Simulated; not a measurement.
# Cost against accuracy in the optics of HfO2

How far do the settings move the optical read-outs of HfO2? The cell comes from an older database entry, whose edges can differ from later determinations, mostly by under a per cent.

Method: DFT, PBE, plane-wave PAW, default files, scalar-relativistic, independent-particle optical response without local fields.

### Step 1. The starting structure

Symmetry: P2_1/c, No. 14, monoclinic system. Conventional cell: a = 5.118 Å, b = 5.186 Å, c = 5.284 Å, α = 90.00°, β = 99.35°, γ = 90.00°. Hf has 7 O at 2.03 to 2.25 Å nearest. Nearest to O lie 3 Hf at 2.03 to 2.12 Å. Nearest to O lie 4 Hf at 2.14 to 2.25 Å. Farther neighbours and most contacts between anions are not listed.

### Step 2. Spectrum

With the density converged, the vertical transitions are summed over the zone.

input.yaml reads:

```yaml
crystal:
  lattice:
    - [5.118, 0.0, 0.0]
    - [0.0, 5.1857, 0.0]
    - [-0.8586630598, 0.0, 5.2138671406]
  atoms:
    - { symbol: Hf, position: [0.2755, 0.4603, 0.708] }
    - { symbol: Hf, position: [0.7245, 0.9603, 0.792] }
    - { symbol: Hf, position: [0.7245, 0.5397, 0.292] }
    - { symbol: Hf, position: [0.2755, 0.0397, 0.208] }
    - { symbol: O, position: [0.0742, 0.1684, 0.8467] }
    - { symbol: O, position: [0.9258, 0.6684, 0.6533] }
    - { symbol: O, position: [0.9258, 0.8316, 0.1533] }
    - { symbol: O, position: [0.0742, 0.3316, 0.3467] }
    - { symbol: O, position: [0.4487, 0.7419, 0.9801] }
    - { symbol: O, position: [0.5513, 0.2419, 0.5199] }
    - { symbol: O, position: [0.5513, 0.2581, 0.0199] }
    - { symbol: O, position: [0.4487, 0.7581, 0.4801] }
kpoints:
  mp_grid: { grid: [4, 4, 4] }
scf:
  occupations: { method: fixed }
hamiltonian:
  xc: pbe
  pseudopotentials: { kind: paw }
output:
  optics:
    e_range: [0, 12]
    de: 0.05
    sigma: 0.1
    nscf_kmesh: { grid: [4, 4, 4] }
    bands: { spectra_wanted_up_to: 12 }
```

The run is started by

```sh
$ dft run input.yaml --threads 8 --pin off --max-ram 16384MiB --backend cpu --events-out ev --progress --plain --runs-dir out
```

Numbers of over 12 decimals in the logs are rounded to 6 here.

Log:

```text
[...]
Crystal: 12 atoms, lattice volume = 138.378 Å³
Basis set: ecut = 420 eV, 2699 PW (Γ)
Bands: 92, of which v1, the nominal top of the filled ones, is band 76 counted from 1 (75 counted from 0)
[...]
Space group: P21/c (ITA 14), of the structure as read, at distance tolerance 5.2e-5 Å
k-points: 30 of 64
[...]
preconditioner: auto → Resta (q_TF=auto, 2.771 Å⁻¹)  ε∞=5.3  [insulator: Δε(μ)=4.167 eV  Ē_g=18.211 eV  n_scr=52 (ndim 8)  ℏωp=37.9 eV  f_vac=0.076  ε∞_Penn≈5.3]
[...]
SCF 1 converged in 12 iterations: F = -67446.631452 eV  dr2 = 4.67e-12
[...]
SCF converged after 12 iterations
Free energy (F): -67446.631452 eV
[...]
Fermi energy:    14.121291 eV
[...]
(head of the table of spectra)
# eps_inf(xx yy zz) = 5.143216 5.161893 4.867917
# eps_inf_bands = all
# eps_inf_summed_bands(xx yy zz) = 4.889739 4.907830 4.608489
# eps_inf_completed(xx yy zz) = 5.143216 5.161893 4.867917
# k_sum = mesh_cells
# eps2_relative_error = 0.0014
# eps_inf_relative_error = 0.0045
# f_sum_n_eff(xx yy zz) = 61.840963 61.837045 61.562033 of n_electrons = 152.000000
# f_sum_n_eff_momentum_only(xx yy zz) = 56.309810 56.374419 56.218483
# n_bands = 118
# n_bands_set_by = photon_energy
# valid_up_to_ev = 19.829230
# evaluated_top_ev = 82.600000
# all_electron_strengths = true
# band_completion = completed
# lanczos_steps = 9
# wanted_up_to_ev = 12.000000
# change_inside_cells = 0.0013 (estimated)
```

It took 78 s on 8 threads of Arm Neoverse V1, shared host; peak memory 3.2 GiB; 9.8 min of CPU time.

This step gave:

- electronic dielectric constant ε∞, mean over x, y and z (by symmetry where fewer were run): 5.058
- absorption onset, first axis (α over 10⁴ cm⁻¹, or the direct gap if that lies higher): 4.639 eV
- main peak of Im epsilon, first axis: 7.332 eV
- least direct gap on the mesh: 4.247 eV
- bands summed: 118
- spectra valid up to: 19.83 eV
- program's estimate of the k-sum error in Im epsilon: 0.14 %
- electrons in the f-sum: 61.84

The Im ε has structure finer than the step of the table below, so its rows give means over 0.25 eV, whole bins alone (the curve runs from 0 to 12 eV). Peaks (eV: height): E ∥ x 5.900: 6.90, 7.350: 7.11, 9.800: 6.97; E ∥ y 5.900: 5.75, 7.550: 7.05, 9.000: 7.27; E ∥ z 9.700: 9.28.

Table of Im ε by photon energy; means over each step:

| photon energy (eV) | E ∥ x | E ∥ y | E ∥ z |
| --- | --- | --- | --- |
| 3.75 | 0 | 0 | 0 |
| 4.00 | 0 | 0.00563 | 0 |
| 4.25 | 0.00174 | 0.311 | 0.00117 |
| 4.50 | 0.0381 | 0.706 | 0.0179 |
| 4.75 | 0.329 | 0.816 | 0.113 |
| 5.00 | 1.20 | 1.14 | 0.471 |
| 5.25 | 2.18 | 2.54 | 0.920 |
| 5.50 | 4.73 | 4.18 | 1.85 |
| 5.75 | 5.91 | 5.33 | 3.38 |
| 6.00 | 6.35 | 5.42 | 4.56 |
| 6.25 | 5.51 | 4.88 | 4.46 |
| 6.50 | 5.19 | 5.55 | 5.02 |
| 6.75 | 5.69 | 5.48 | 4.61 |
| 7.00 | 6.68 | 5.82 | 4.53 |
| 7.25 | 7.02 | 5.91 | 4.98 |
| 7.50 | 6.68 | 6.82 | 5.20 |
| 7.75 | 6.19 | 6.67 | 5.47 |
| 8.00 | 6.12 | 6.18 | 5.32 |
| 8.25 | 5.98 | 5.99 | 5.74 |
| 8.50 | 5.82 | 6.51 | 6.38 |
| 8.75 | 6.08 | 6.84 | 7.31 |
| 9.00 | 6.64 | 7.23 | 8.04 |
| 9.25 | 6.30 | 7.00 | 8.62 |
| 9.50 | 6.19 | 6.70 | 9.08 |
| 9.75 | 6.87 | 6.79 | 9.16 |
| 10.00 | 6.68 | 6.77 | 8.49 |
| 10.25 | 6.45 | 6.90 | 7.70 |
| 10.50 | 6.31 | 6.20 | 6.93 |
| 10.75 | 5.58 | 5.14 | 6.12 |
| 11.00 | 4.72 | 4.49 | 5.22 |
| 11.25 | 4.37 | 3.91 | 4.41 |
| 11.50 | 3.81 | 3.26 | 3.36 |
| 11.75 | 3.43 | 2.98 | 2.97 |

### Step 3. Norm-conserving files

Norm-conserving potentials need a higher cutoff and treat the core region otherwise than PAW, so they check the potentials.

This step: DFT, PBE, plane waves, norm-conserving files, scalar-relativistic, independent-particle optical response without local fields.

Changes to input.yaml since step 2:

```diff
@@ -24,3 +24,3 @@
   xc: pbe
-  pseudopotentials: { kind: paw }
+  pseudopotentials: { kind: nc }
 output:
```

Log:

```text
[...]
Crystal: 12 atoms, lattice volume = 138.378 Å³
Basis set: ecut = 1240 eV, 13735 PW (Γ)
Bands: 60, of which v1, the nominal top of the filled ones, is band 48 counted from 1 (47 counted from 0)
[...]
k-points: 30 of 64
[...]
SCF 1 converged in 9 iterations: F = -9876.356242 eV  dr2 = 4.97e-8
[...]
SCF converged after 9 iterations
Free energy (F): -9876.356242 eV
[...]
Fermi energy:    10.685506 eV
[...]
(head of the table of spectra)
# eps_inf(xx yy zz) = 4.975712 4.993353 4.714060
# eps_inf_bands = all
# eps_inf_summed_bands(xx yy zz) = 4.769611 4.788094 4.504102
# eps_inf_completed(xx yy zz) = 4.975712 4.993353 4.714060
# k_sum = mesh_cells
# eps2_relative_error = 0.0024
# eps_inf_relative_error = 0.0046
# f_sum_n_eff(xx yy zz) = 60.423021 60.548958 60.322696 of n_electrons = 96.000000
# f_sum_n_eff_momentum_only(xx yy zz) = 61.762708 62.008851 61.813839
# n_bands = 91
# n_bands_set_by = photon_energy
# valid_up_to_ev = 20.666630
# evaluated_top_ev = 83.000000
# band_completion = completed
# lanczos_steps = 15
# wanted_up_to_ev = 12.000000
# change_inside_cells = 0.0009 (estimated)
```

The job ended after 2.7 min (8 threads; peak memory 3.6 GiB).

This step gave:

| Quantity | Value |
| --- | --- |
| electronic dielectric constant ε∞, mean over x, y and z (by symmetry where fewer were run) | 4.894 |
| absorption onset, first axis (α over 10⁴ cm⁻¹, or the direct gap if that lies higher) | 4.660 eV |
| main peak of Im epsilon, first axis | 7.392 eV |
| least direct gap on the mesh | 4.240 eV |
| bands summed | 91 |
| spectra valid up to | 20.67 eV |
| program's estimate of the k-sum error in Im epsilon | 0.24 % |
| electrons in the f-sum | 60.42 |

The Im ε, E ∥ x has structure finer than the step of the table below, so its rows give means over 0.25 eV, whole bins alone (the curve runs from 0 to 12 eV). Peaks (eV: height): base run 5.900: 6.90, 7.350: 7.11, 9.800: 6.97; norm-conserving files 5.950: 6.74, 7.400: 6.94, 9.850: 6.89.

The runs together, line E ∥ x. Table of Im ε, E ∥ x by photon energy; means over each step:

| photon energy (eV) | base run | norm-conserving files |
| --- | --- | --- |
| 4.00 | 0 | 0 |
| 4.25 | 0.00174 | 0.00151 |
| 4.50 | 0.0381 | 0.0317 |
| 4.75 | 0.329 | 0.279 |
| 5.00 | 1.20 | 1.09 |
| 5.25 | 2.18 | 1.94 |
| 5.50 | 4.73 | 4.40 |
| 5.75 | 5.91 | 5.60 |
| 6.00 | 6.35 | 6.29 |
| 6.25 | 5.51 | 5.38 |
| 6.50 | 5.19 | 5.08 |
| 6.75 | 5.69 | 5.53 |
| 7.00 | 6.68 | 6.42 |
| 7.25 | 7.02 | 6.74 |
| 7.50 | 6.68 | 6.64 |
| 7.75 | 6.19 | 6.13 |
| 8.00 | 6.12 | 6.04 |
| 8.25 | 5.98 | 5.88 |
| 8.50 | 5.82 | 5.73 |
| 8.75 | 6.08 | 5.91 |
| 9.00 | 6.64 | 6.53 |
| 9.25 | 6.30 | 6.29 |
| 9.50 | 6.19 | 6.08 |
| 9.75 | 6.87 | 6.75 |
| 10.00 | 6.68 | 6.64 |
| 10.25 | 6.45 | 6.38 |
| 10.50 | 6.31 | 6.25 |
| 10.75 | 5.58 | 5.56 |
| 11.00 | 4.72 | 4.69 |
| 11.25 | 4.37 | 4.33 |
| 11.50 | 3.81 | 3.80 |
| 11.75 | 3.43 | 3.40 |

ε∞ goes from 5.06 to 4.89, the least direct gap hardly moves (4.247 to 4.240 eV), the onset goes from 4.64 to 4.66 eV and the main peak goes from 7.33 to 7.39 eV, at 2.0 times the base run's time.

### Step 4. Results

```
electronic dielectric constant ε∞, mean over x, y and z (by symmetry where fewer were run) (independent particles) : 5.06
absorption onset, first axis (α over 10⁴ cm⁻¹, or the direct gap if that lies higher)                              : 4.64 eV
main peak of Im epsilon, first axis                                                                                : 7.33 eV
```

ε∞ moves in “norm-conserving files” (-3 %). The absorption coefficient passes 10⁴ cm⁻¹ at 4.64 eV, in the ultraviolet, so the visible is passed. Excitons and phonon-assisted transitions are missing, and so are local fields; PBE gaps are as a rule too small, which pulls the onset down and ε∞ up. In the base run ε includes the program's bounded estimate of what the bands above those summed add. Spin-orbit coupling is left out although heavy atoms are present.

[Logs are printed without paths, hosts, clocks, repeated set-up lines and the standing remarks that a program may print on its own settings, such as how far it seeks lower states.]

[Hosts, paths, dates, database ids (printed as entryN), source tags and the programs' standing remarks are cut or masked in the printed files.]
